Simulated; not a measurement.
An input for the program (SiO2 (Ama2)):

```yaml
crystal:
  lattice:
    - [8.5253718309, 0.0, 0.0]
    - [0.0, 4.5364681091, 2.5554458642]
    - [0.0, -4.5364681091, 2.5554458642]
  atoms:
    - { symbol: Si, position: [0.9370276424, 0.6694266555, 0.3396421146] }
    - { symbol: Si, position: [0.4370276424, 0.3396421146, 0.6694266555] }
    - { symbol: Si, position: [0.5629723576, 0.6694266555, 0.3396421146] }
    - { symbol: Si, position: [0.0629723576, 0.3396421146, 0.6694266555] }
    - { symbol: O, position: [0.0, 0.5547289771, 0.5547289771] }
    - { symbol: O, position: [0.5214192996, 0.0182469564, 0.4823417001] }
    - { symbol: O, position: [0.25, 0.3006320009, 0.6246001813] }
    - { symbol: O, position: [0.4785807004, 0.4823417001, 0.0182469564] }
    - { symbol: O, position: [0.75, 0.6246001813, 0.3006320009] }
    - { symbol: O, position: [0.0214192996, 0.4823417001, 0.0182469564] }
    - { symbol: O, position: [0.5, 0.5547289771, 0.5547289771] }
    - { symbol: O, position: [0.9785807004, 0.0182469564, 0.4823417001] }
kpoints:
  mp_grid: { grid: [2, 4, 4] }
hamiltonian:
  xc: lda
  pseudopotentials: { kind: paw, paw: { folder: soft_1 }, xc_functional: pbe }
scf:
  occupations: { method: fixed }
gw:
  n_empty_bands: 680
  ecut_chi: 140
  qp_bands: [v4, c4]
  qp_kpoints: band_edges
  screening: { model: contour_deformation }
```

```sh
dft run input.yaml --threads 2 --pin off --max-ram 92160MiB --backend cuda --events-out ev --progress --plain --runs-dir out --devices 1 --max-vram 13GiB
```

How long will it take on 1 × NVIDIA H100 80GB HBM3 (shared by 6 runs) with 2 threads of AMD EPYC 7R13 (Zen 3), shared host, and how much memory?

It took 42 s; on shared hardware allow 21 s to 84 s. Peak host memory was 3.0 GiB. The sizes that set the cost: 3895 plane waves a state, 14 irreducible k points, 712 bands summed, 721 plane waves in the screening and 10 SCF cycles.

The screening grows as filled bands × empty bands × pairs of k points, times the square of the screening basis for the matrix.

[Paths, hosts, dates, memory and timing lines, banners, echoed tables and standing remarks are left out of the program output.]

[Logs are printed without paths, hosts, clocks, repeated set-up lines and the standing remarks that a program may print on its own settings, such as how far it seeks lower states.]

[Runs of the session that timed out or met a known fault of the program may be left out.]

[Cells called generated may have been cut or substituted from an entry of the Crystallography Open Database or the Materials Project.]

[Hosts, paths, dates, database ids (printed as entryN), source tags and the programs' standing remarks are cut or masked in the printed files.]
